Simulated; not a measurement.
**Li2PbSiS4: valence-band photoemission**

Wanted: projected DOS of Li2PbSiS4, weighted into photoemission and X-ray emission spectra, at several levels of theory.

Program: an electronic-structure code. Level of theory: DFT, r2SCAN, plane-wave PAW, default files, scalar-relativistic, in the first sound run; inputs show where later runs differ. Results are calculated unless marked as measured.

Most raw output is cut from this account.

## 1. The structure

It takes space group I-42m (No. 121, tetragonal). The conventional cell has a = 6.462 Å, b = 6.462 Å, c = 7.733 Å, α = 90.00°, β = 90.00°, γ = 90.00°. Pb has 8 S at 3.07 to 3.18 Å nearest. Nearest to S lie 1 Si at 2.13 Å and 2 Li at 2.46 Å and 2 Pb at 3.07 to 3.18 Å. Nearest to Si lie 4 S at 2.13 Å. Nearest to Li lie 4 S at 2.46 Å. Farther neighbours and most contacts between anions are not listed.

## 2. Self-consistent run, DOS and bands

First the ground state, then the DOS by atom and shell, which the cross sections turn into spectra. The DOS is taken on a denser mesh than the density.

input.yaml

```yaml
crystal:
  lattice:
    - [-3.2309, 3.2309, 3.86665]
    - [3.2309, -3.2309, 3.86665]
    - [3.2309, 3.2309, -3.86665]
  atoms:
    - { symbol: Pb, position: [0.5, 0.5, 0.0] }
    - { symbol: S, position: [0.03401, 0.65219, 0.0] }
    - { symbol: S, position: [0.96599, 0.96599, 0.61818] }
    - { symbol: S, position: [0.65219, 0.03401, 0.0] }
    - { symbol: S, position: [0.34781, 0.34781, 0.38182] }
    - { symbol: Si, position: [0.0, 0.0, 0.0] }
    - { symbol: Li, position: [0.25, 0.75, 0.5] }
    - { symbol: Li, position: [0.75, 0.25, 0.5] }
kpoints:
  mp_grid: { grid: [6, 6, 6] }
  band_path:
    path:
      - [[0.0, 0.0, 0.0], [0.0, 0.0, 0.5], [0.25, 0.25, 0.25], [0.0, 0.5, 0.0], [0.0, 0.0, 0.0], [0.5, 0.5, -0.5], [0.424549, 0.575451, -0.424549]]
      - [[-0.424549, 0.424549, 0.424549], [0.0, 0.0, 0.0]]
      - [[0.0, 0.0, 0.5], [-0.349098, 0.349098, 0.5]]
      - [[0.5, 0.5, -0.349098], [0.5, 0.5, -0.5]]
    npoints: 10
scf:
  occupations: { method: fermi_dirac, width: 0.02 }
  n_extra_bands: 20
hamiltonian:
  xc: r2scan
  pseudopotentials: { kind: paw }
output:
  forces: true
  stress: true
  dos:
    projected: true
    de: 0.05
    e_range: [-36, 12]
    nscf_kmesh: { grid: [10, 10, 10] }
  fatbands: true
  write_density: true
  write_potential: true
  elf: true
  volumetric_format: npy
```

Launch:

```
dft run input.yaml --threads 2 --pin off --max-ram 4096MiB --backend cpu --events-out ev --progress --plain --runs-dir out
```

It took 2 min on 2 threads of AMD EPYC 7R43, shared host; peak memory 1.1 GiB; 4 min of CPU time.

Numbers from this step:

| Quantity | Value |
| --- | --- |
| free energy | -16602.1940 eV |
| Fermi energy | 6.256 eV |
| symmetry operations | 8 |
| pressure | 0.5428 GPa |
| gap on the k-mesh | 2.712 eV |
| zero of energy | valence-band maximum |
| share of occupied states in no projected shell | 0.0085 of the occupied states in the window |
| gap on the path | 2.700 eV |
| least direct gap on the path | 2.801 eV |
| valence top on path | 0 eV |

The electronic bands at the labelled points (eV, zero at the valence-band maximum; v1 is the highest filled band, c1 the lowest empty one):

| point | v4 | v3 | v2 | v1 | c1 | c2 | c3 | c4 |
| --- | --- | --- | --- | --- | --- | --- | --- | --- |
| Γ | -1.42 | -1.21 | -0.85 | -0.85 | 3.59 | 5.32 | 5.44 | 5.44 |
| halfway | -1.44 | -1.33 | -0.81 | -0.80 | 3.44 | 4.10 | 4.70 | 5.20 |
| X | -1.19 | -1.10 | -0.80 | -0.62 | 3.52 | 3.67 | 4.51 | 4.99 |
| halfway | -1.21 | -0.94 | -0.91 | -0.74 | 3.53 | 3.76 | 4.26 | 5.23 |
| P | -1.23 | -0.98 | -0.98 | -0.74 | 3.68 | 3.80 | 3.80 | 5.89 |
| halfway | -1.40 | -1.00 | -0.92 | -0.34 | 3.03 | 3.57 | 4.65 | 5.24 |
| N | -1.13 | -1.00 | -0.87 | 0.00 | 2.92 | 3.26 | 4.55 | 4.86 |
| halfway | -1.18 | -1.10 | -0.92 | -0.72 | 3.68 | 4.31 | 4.62 | 4.88 |
| Γ | -1.42 | -1.21 | -0.85 | -0.85 | 3.59 | 5.32 | 5.44 | 5.44 |
| halfway | -1.18 | -1.18 | -0.86 | -0.60 | 3.92 | 4.23 | 4.23 | 4.76 |
| M | -0.56 | -0.42 | -0.42 | -0.05 | 3.17 | 3.17 | 3.72 | 3.72 |
| halfway | -0.68 | -0.42 | -0.32 | -0.08 | 3.05 | 3.17 | 3.75 | 3.87 |
| S | -0.86 | -0.43 | -0.19 | -0.17 | 2.86 | 3.19 | 3.87 | 4.13 |
| jump to S0 | -0.86 | -0.43 | -0.19 | -0.17 | 2.86 | 3.19 | 3.87 | 4.13 |
| halfway | -1.32 | -1.24 | -0.89 | -0.58 | 3.49 | 3.71 | 4.12 | 5.13 |
| Γ | -1.42 | -1.21 | -0.85 | -0.85 | 3.59 | 5.32 | 5.44 | 5.44 |
| jump to X | -1.19 | -1.10 | -0.80 | -0.62 | 3.52 | 3.67 | 4.51 | 4.99 |
| halfway | -1.10 | -0.90 | -0.68 | -0.66 | 3.55 | 3.67 | 3.89 | 4.77 |
| R | -0.94 | -0.48 | -0.29 | -0.21 | 2.81 | 3.33 | 4.01 | 4.16 |
| jump to G | -0.94 | -0.48 | -0.29 | -0.21 | 2.81 | 3.33 | 4.01 | 4.16 |
| halfway | -0.74 | -0.44 | -0.26 | -0.11 | 2.96 | 3.22 | 3.79 | 3.95 |
| M | -0.56 | -0.42 | -0.42 | -0.05 | 3.17 | 3.17 | 3.72 | 3.72 |

Of the projections kept (Pb s, Pb p, S s, S p, Si s, Si p, Li s, not projected), the largest for each band there; the rest of the weight can lie on other orbitals:

| point | v4 | v3 | v2 | v1 | c1 | c2 | c3 | c4 |
| --- | --- | --- | --- | --- | --- | --- | --- | --- |
| Γ | S p 0.96 | S p 0.79 | S p 0.96 | S p 0.96 | Pb p 0.50 | Li s 0.46 | Pb p 0.67 | Pb p 0.67 |
| X | S p 0.98 | S p 0.85 | S p 0.96 | S p 0.94 | Pb p 0.69 | Pb p 0.63 | Pb p 0.53 | Si p 0.36 |
| P | S p 0.97 | S p 0.90 | S p 0.90 | S p 0.87 | Pb p 0.48 | Pb p 0.49 | Pb p 0.49 | S p 0.29 |
| N | S p 0.91 | S p 0.87 | S p 0.98 | S p 0.91 | Pb p 0.75 | Pb p 0.61 | S p 0.34 | not projected 0.47 |
| Γ | S p 0.96 | S p 0.79 | S p 0.96 | S p 0.96 | Pb p 0.50 | Li s 0.46 | Pb p 0.67 | Pb p 0.67 |
| M | S p 0.73 | S p 0.96 | S p 0.96 | S p 0.99 | Pb p 0.69 | Pb p 0.69 | not projected 0.44 | Pb p 0.75 |

The DOS has structure finer than the step of the table below, so its rows give means over 2 eV, whole bins alone (the curve runs from -18.4 to 11.0 eV). Peaks (eV: height): total -16.9: 100, -12.1: 17.8; S 3p -2.7: 4.52, -1.9: 8.48, -1.3: 7.65, -0.8: 9.62; S 3s -13.7: 3.86, -12.1: 14.5; Si 3p -12.1: 2.34, -4.3: 1.16, 6.8: 1.77, 7.1: 1.31; Pb 6s -7.7: 3.73.

* holds the states left over by the projection beside any projected weight of its own. Table of DOS by E, zero at the valence-band maximum; means over each step; 7 of 10 lines; values in states/eV/cell:

| E (eV) | total | S 3p | S 3s | Si 3p | Pb 6s | Pb 6p | Li 2s |
| --- | --- | --- | --- | --- | --- | --- | --- |
| -16 | 5.00 | 0.00769 | 0.00966 | 0.00135 | 1.3e-5 | 1.9e-4 | 0.00108 |
| -14 | 1.00 | 0.0590 | 0.579 | 0.00267 | 0.00750 | 0.0310 | 0.0737 |
| -12 | 3.00 | 0.0181 | 2.36 | 0.412 | 0.0267 | 0.0705 | 0.0845 |
| -10 | 0 | 0 | 0 | 0 | 0 | 0 | 0 |
| -8 | 1.000 | 0.219 | 0.0432 | 0.0102 | 0.659 | 0.00335 | 0.0166 |
| -6 | 1.000 | 0.431 | 0.213 | 0.00760 | 0.0955 | 0.0302 | 0.00946 |
| -4 | 3.13 | 2.12 | 0.130 | 0.565 | 0.0352 | 0.172 | 0.0698 |
| -2 | 5.33 | 4.53 | 0.0813 | 0.0883 | 0.0773 | 0.341 | 0.105 |
| 0 | 2.54 | 2.34 | 0.0143 | 0.0151 | 0.0715 | 0.0424 | 0.0104 |
| 2 | 0.316 | 0.0223 | 0.0320 | 0.0164 | 6.8e-4 | 0.219 | 0.00159 |
| 4 | 3.33 | 0.648 | 0.137 | 0.260 | 0.00620 | 1.51 | 0.0629 |
| 6 | 4.39 | 0.709 | 0.213 | 0.836 | 0.0104 | 0.314 | 0.485 |
| 8 | 3.96 | 0.315 | 0.0650 | 0.264 | 0.00176 | 0.136 | 0.315 |
| 10 | 4.95 | 0.194 | 0.0347 | 0.103 | 0.00232 | 0.0447 | 0.382 |

Sums over each group's atoms; a table of it gives point samples, which can step over narrow peaks. The DOS of the group by E, zero at the valence-band maximum; 7 of 8 lines; values in states/eV:

| E (eV) | S2: S 3p | S2: S 3s | Si6: Si 3p | Pb1: Pb 6s | Pb1: Pb 6p | Li7: Li 2s | Si6: Si 3s |
| --- | --- | --- | --- | --- | --- | --- | --- |
| -16 | 0 | 0 | 0 | 0 | 0 | 0 | 0 |
| -14 | 0.0750 | 0.884 | 0.00529 | 0.0246 | 0.0341 | 0.242 | 0.355 |
| -12 | 0.0418 | 6.50 | 1.04 | 0.0195 | 0.175 | 0.118 | 0.0203 |
| -10 | 0 | 0 | 0 | 0 | 0 | 0 | 0 |
| -8 | 0.174 | 0.0274 | 0.00179 | 0.457 | 0.00292 | 0.0111 | 0.0261 |
| -6 | 0.552 | 0.278 | 0.0131 | 0.207 | 0.0374 | 0.0120 | 0.253 |
| -4 | 2.97 | 0.200 | 0.848 | 0.0468 | 0.231 | 0.0925 | 0.0117 |
| -2 | 6.38 | 0.116 | 0.119 | 0.0658 | 0.463 | 0.167 | 0.0102 |
| 0 | 0.600 | 0.00208 | 0.00149 | 0.0389 | 0.00647 | 0.00101 | 5.8e-5 |
| 2 | 0 | 0 | 0 | 0 | 0 | 0 | 0 |
| 4 | 0.503 | 0.0867 | 0.225 | 0.00293 | 1.21 | 0.0289 | 0.122 |
| 6 | 0.598 | 0.272 | 0.779 | 0.0173 | 0.207 | 0.546 | 0.133 |
| 8 | 0.239 | 0.0536 | 0.203 | 9.2e-4 | 0.0648 | 0.230 | 0.0251 |
| 10 | 0.145 | 0.0249 | 0.0736 | 0.00195 | 0.0272 | 0.278 | 0.0382 |

Simulated valence spectra by photon energy, shown to 13 eV, since a deeper line would dwarf them at some energies; the 100 % can be that line's tail at the edge; this run's widths, added to any smearing of the DOS itself: Gaussian 0.6 eV, Lorentzian 0.1 eV plus 0.03 an eV of depth. Table of intensity by binding energy, zero at the valence-band maximum; values in % of the maximum within 13 eV:

| binding energy (eV) | 60 eV | 100 eV | 1486.7 eV | 9251.7 eV |
| --- | --- | --- | --- | --- |
| -1 | 1.89 | 1.39 | 0.830 | 0.655 |
| 0 | 20.2 | 19.9 | 8.39 | 5.17 |
| 1 | 99.6 | 99.5 | 39.9 | 19.2 |
| 2 | 80.5 | 78.8 | 33.3 | 18.5 |
| 3 | 49.1 | 46.3 | 20.8 | 13.5 |
| 4 | 53.2 | 49.2 | 22.3 | 14.1 |
| 5 | 9.32 | 7.64 | 4.89 | 4.97 |
| 6 | 21.9 | 18.2 | 17.7 | 20.7 |
| 7 | 9.69 | 7.37 | 9.58 | 19.1 |
| 8 | 10.9 | 8.49 | 14.9 | 40.9 |
| 9 | 4.82 | 2.10 | 3.26 | 4.86 |
| 10 | 6.37 | 2.67 | 4.17 | 4.71 |
| 11 | 12.9 | 6.88 | 10.6 | 10.9 |
| 12 | 84.7 | 61.0 | 91.2 | 91.0 |

Maxima picked by a test of local sharpness, so broad peaks and shoulders can be missing; peaks within 0.45 eV of a curve's cut are left out. Valence peaks, by row:

| photon energy (eV) | binding energy (eV) | height (% of the maximum within 13 eV) | main shell | its share (%) |
| --- | --- | --- | --- | --- |
| 60 | 16.91 | 1495 | Pb 5d | 99.92 |
| 60 | 13.81 | 49.32 | Pb 5d | 43.83 |
| 60 | 12.16 | 92.82 | S 3s | 77.01 |
| 60 | 7.662 | 14.56 | S 3p | 45.3 |
| 60 | 6.262 | 27.63 | S 3p | 43.99 |
| 60 | 3.962 | 53.35 | S 3p | 72.27 |
| 60 | 1.762 | 84.66 | S 3p | 91.67 |
| 60 | 0.9617 | 100 | S 3p | 94.87 |
| 100 | 16.91 | 312.8 | Pb 5d | 99.7 |
| 100 | 13.76 | 26.33 | S 3s | 61.06 |
| 100 | 12.16 | 66.96 | S 3s | 85.97 |
| 100 | 7.662 | 12.13 | S 3p | 55.86 |
| 100 | 6.262 | 23.08 | S 3p | 54.11 |
| 100 | 3.962 | 49.37 | S 3p | 80.25 |
| 100 | 0.9617 | 100 | S 3p | 97.49 |
| 1487 | 16.91 | 595.9 | Pb 5d | 99.8 |
| 1487 | 13.76 | 40.28 | S 3s | 64 |
| 1487 | 12.16 | 100 | S 3s | 92.34 |
| 1487 | 7.662 | 21.74 | Pb 6s | 65.61 |
| 1487 | 6.262 | 22.12 | S 3s | 43.49 |
| 1487 | 3.962 | 22.38 | S 3p | 62.75 |
| 1487 | 1.812 | 34.69 | S 3p | 81.22 |
| 1487 | 0.9617 | 40.01 | S 3p | 86.37 |
| 9252 | 16.91 | 643.5 | Pb 5d | 99.83 |
| 9252 | 13.76 | 40.35 | S 3s | 62.31 |
| 9252 | 12.16 | 100 | S 3s | 90.05 |
| 9252 | 7.662 | 61.89 | Pb 6s | 91.33 |
| 9252 | 6.262 | 24.32 | S 3s | 38.58 |
| 9252 | 4.012 | 14.15 | Pb 6p | 31.68 |
| 9252 | 1.912 | 18.68 | Pb 6p | 40.48 |
| 9252 | 1.062 | 19.33 | Pb 6s | 37.94 |

The intensity has structure finer than the step of the table below, so its rows give means over 1 eV, whole bins alone (the curve runs from -18.4 to 1.41 eV). Peaks (eV: height): S K-beta -1.0: 99.9; S K-beta, E along x -1.0: 94.8; S K-beta, E along y -1.0: 94.8; S K-beta, E along z -1.0: 110; S L2,3 -13.8: 26.7, -12.2: 98.9.

Shapes are the site's partial DOS without matrix elements, which overweights lines from ligand s bands. Intensity against emission energy less the core level's binding energy, zero at the valence-band maximum; means over each step; 7 of 10 lines; values in % of the unpolarised maximum:

| emission energy less the core level's binding energy (eV) | S K-beta | S K-beta, E along x | S K-beta, E along y | S K-beta, E along z | S L2,3 | Si K-beta | Si K-beta, E along x |
| --- | --- | --- | --- | --- | --- | --- | --- |
| -17 | 0.362 | 0.359 | 0.359 | 0.369 | 0.691 | 1.15 | 1.09 |
| -16 | 0.354 | 0.358 | 0.358 | 0.346 | 0.849 | 1.53 | 1.49 |
| -15 | 0.519 | 0.536 | 0.536 | 0.485 | 2.18 | 2.65 | 2.60 |
| -14 | 1.35 | 1.42 | 1.42 | 1.22 | 16.6 | 6.52 | 6.29 |
| -13 | 1.08 | 1.11 | 1.11 | 1.01 | 20.1 | 29.6 | 28.2 |
| -12 | 0.929 | 0.940 | 0.940 | 0.906 | 63.7 | 68.8 | 70.5 |
| -11 | 0.781 | 0.791 | 0.791 | 0.761 | 6.08 | 14.6 | 14.9 |
| -10 | 1.01 | 1.02 | 1.02 | 0.985 | 1.57 | 4.57 | 4.62 |
| -9 | 1.80 | 1.81 | 1.81 | 1.77 | 0.813 | 2.84 | 2.77 |
| -8 | 5.73 | 5.66 | 5.66 | 5.87 | 1.60 | 3.86 | 3.14 |
| -7 | 8.04 | 8.19 | 8.19 | 7.75 | 2.31 | 4.29 | 3.93 |
| -6 | 11.9 | 12.3 | 12.3 | 11.1 | 6.20 | 6.71 | 7.00 |
| -5 | 14.6 | 14.9 | 14.9 | 14.2 | 0.996 | 25.7 | 24.9 |
| -4 | 41.5 | 41.2 | 41.2 | 42.1 | 3.33 | 91.5 | 97.6 |
| -3 | 51.2 | 53.7 | 53.7 | 46.2 | 2.32 | 53.1 | 50.7 |
| -2 | 79.0 | 83.5 | 83.5 | 69.9 | 1.91 | 20.0 | 19.1 |
| -1 | 92.2 | 89.2 | 89.2 | 98.2 | 1.11 | 11.1 | 10.1 |
| 0 | 33.9 | 32.1 | 32.1 | 37.5 | 0.220 | 3.48 | 3.11 |

Window up to 11.0 eV. Shell moments, by row:

| element | shell | occupied states an atom | centre of occupied part (eV) | rms width of occupied part (eV) | centre up to the window's top (eV) | rms width up to the window's top (eV) |
| --- | --- | --- | --- | --- | --- | --- |
| Pb | 6s | 1.946 | -6.533 | 2.667 | -6.263 | 3.215 |
| Pb | 6p | 1.38 | -4.218 | 3.749 | 2.363 | 4.293 |
| Pb | 5d | 9.997 | -16.87 | 0.6184 | -16.86 | 0.6938 |
| S | 3s | 1.714 | -11.42 | 2.84 | -9.298 | 6.291 |
| S | 3p | 4.859 | -2.413 | 1.974 | -1.027 | 3.701 |
| Si | 3s | 1.031 | -9.872 | 3.833 | -2.825 | 8.381 |
| Si | 3p | 2.204 | -6.873 | 4.243 | 0.6845 | 7.174 |
| Li | 2s | 0.3707 | -7.442 | 5.066 | 4.29 | 6.969 |
| Li | 2p* | 0.1877 | -2.244 | 1.779 | 8.24 | 2.362 |

Electrostatic potential energy in the ac plane of the conventional cell at fractional y = 0.000, with atoms of Pb and Si and Li within 0.2 Å of it. With pseudopotentials it is smooth inside the atoms' cores, unlike the true potential.

Values in eV, 11 rows by 16 columns, each cell a mean:
```
-33 -23  -1   6   9   9   9   9   8   9   9   9   8   3 -14 -31
  1   4   6   7   8   8   6   1  -1   4   8   9   8   6   5   2
  8   8   8   9   9   7  -2 -22 -27 -11   5   8   9   9   8   8
  1   4   7   8   9   8   4  -5  -8   0   7   9   9   8   5   2
-30 -26  -6   5   8   9   8   8   8   8   9   9   7   1 -20 -30
-21 -34 -18   3   8   9   9   9   9   9   9   8   5  -6 -34 -26
-26 -18  -1   6   8   9   8   7   6   7   8   9   7   3 -11 -24
  5   6   8   9   9   7   1 -12 -15  -4   6   9   9   8   7   5
  8   8   8   8   9   7  -1 -18 -23  -8   6   8   8   8   8   8
 -6   0   5   7   8   9   7   5   4   6   8   9   8   6   2  -4
-36 -30  -3   6   9  10   9   9   9   9  10   9   8   2 -19 -36
```
Columns run along a (6.5 Å; values clipped at the 3rd and 97th percentile), rows up along c (7.7 Å), edges of the conventional cell, whose origin can differ from the input's. Atoms in or near the plane, at fractional coordinates: Pb at (0.00, 0.50), Si at (0.00, 0.00), Li at (0.50, 0.25), Li at (0.50, 0.75).

Valence density in the ac plane of the conventional cell at fractional y = 0.000, with atoms of Pb and Si and Li within 0.2 Å of it. It is the smooth field of the valence electrons, not physical close to the nuclei.

Ten steps, logarithmic in the rise over the least value, from '_' (0.01 × 1e0 e/Å³) to '@' (8.91 × 1e0 e/Å³), each cell a mean:
```
..::--::....______________..::----::
------::::..____________....::------
--------::....________....::::------
::::::::::::....--==::....::::::::::
....::::::....--%%@@**....::::::....
..............--%%@@**..............
::........____..==++::______......::
==--::..____________________..::--==
##**==::..__________________..--++##
@@%%++--..__________________::==##@@
@@%%**--..__________________::==##@@
%%##++::..__________________..==**%%
**++--..____________________..::==++
--::....________....________....::--
............__::**##==____..........
..............--%%@@**..............
..::::::::....::**##==....::::::::..
::::::::::::..__....__....::::::::::
--------::....__________..::::------
::----::::..____________....::----::
..::--::....______________..::----..
```
Columns run along a (6.5 Å), rows up along c (7.7 Å), edges of the conventional cell, whose origin can differ from the input's. Atoms in or near the plane, at fractional coordinates: Pb at (0.00, 0.50), Si at (0.00, 0.00), Li at (0.50, 0.25), Li at (0.50, 0.75).

ELF in the ac plane of the conventional cell at fractional y = 0.000, with atoms of Pb and Si and Li within 0.2 Å of it. It is the smooth field of the valence electrons, not physical close to the nuclei.

Ten even steps from '_' (0.01) to '@' (0.97), each cell a mean:
```
::--++==::..____________....--====::
--++**++==--::..______::--==++****==
==++******++==..______::++********==
::--++******--__--==__..++****++==--
..::==++++==....%%@@==__--++++==--..
__..::----::__..%%@@++__..::--::..__
..........______--==..______........
----::..______________________..----
------::____________________..--==--
__::==--..__________________::==--__
__..==--..__________________::==::__
..::==--..__________________::----..
--==--..____________________..::--==
--::..____________..__________..::::
............__..**%%--____..........
__..--====--__::@@@@++__::--==--::__
..::==****++::__**%%--..==****++--..
--==********==____..__::++******++--
==******++++--..______::==++++****++
::==**++--::..________..::::==++++--
--::==--..________________..::==--::
```
Columns run along a (6.5 Å), rows up along c (7.7 Å), edges of the conventional cell, whose origin can differ from the input's. Atoms in or near the plane, at fractional coordinates: Pb at (0.00, 0.50), Si at (0.00, 0.00), Li at (0.50, 0.25), Li at (0.50, 0.75).

Recipe: projected DOS times atomic cross section and asymmetry factor (unpolarised light, 90° from the beam), occupied states only, Fermi edge at 77 K, a Lorentzian width of 0.1 eV growing by 0.03 eV per eV of binding energy, and a resolution of 0.6 eV. Curves are cut 10 eV under the photon energy, above any shell that the free atom's threshold puts out of reach, or at the lower edge of the window: 18.4 eV at 60 eV, 18.4 eV at 100 eV, 18.4 eV at 1486.7 eV and 18.4 eV at 9251.7 eV. A star in tables and legends marks shells that hold the states left over by the projection (0.9 % of the filled ones), a stand-in for orbitals that the files don't project on. Matrix elements of the solid and inelastic losses aren't modelled, nor non-dipole terms, which matter above 3 keV.

Share of each shell in the spectrum's area (%), by photon energy:

| shell | 60 eV | 100 eV | 1486.7 eV | 9251.7 eV |
| --- | --- | --- | --- | --- |
| Pb 6s | 0.1 | 0.4 | 2.0 | 7.7 |
| Pb 6p | 0.3 | 0.2 | 0.8 | 2.5 |
| Pb 5d | 81.0 | 49.0 | 71.3 | 73.5 |
| S 3s | 5.2 | 12.2 | 14.9 | 13.9 |
| S 3p | 11.6 | 34.7 | 9.4 | 1.4 |
| Si 3p | 1.0 | 2.2 | 0.4 | 0.0 |

Cross sections used, in Mb an electron:

| shell | 60 eV | 100 eV | 1486.7 eV | 9251.7 eV |
| --- | --- | --- | --- | --- |
| Pb 6s | 0.020 | 0.014 | 4.9e-4 | 2.0e-5 |
| Pb 6p | 0.053 | 0.014 | 2.8e-4 | 9.6e-6 |
| Pb 5d | 2.6 | 0.35 | 0.0037 | 4.3e-5 |
| S 3s | 0.19 | 0.12 | 9.8e-4 | 1.0e-5 |
| S 3p | 0.18 | 0.13 | 2.5e-4 | 5.0e-7 |
| Si 3p | 0.13 | 0.070 | 8.8e-5 | 1.4e-7 |

At this level the gap is 2.70 eV on the path.

(Continued in part 2 of 3.)

[Logs are printed without paths, hosts, clocks, repeated set-up lines and the standing remarks that a program may print on its own settings, such as how far it seeks lower states.]

[Hosts, paths, dates, database ids (printed as entryN), source tags and the programs' standing remarks are cut or masked in the printed files.]

[Maps of the electrostatic potential energy from the program leave out the sawtooth potential of an applied field or a dipole correction, so their vacuum need not be flat; work functions include it.]

[Peak lists hold at most the 14 tallest peaks of each spectrum; further lines can be left out.]
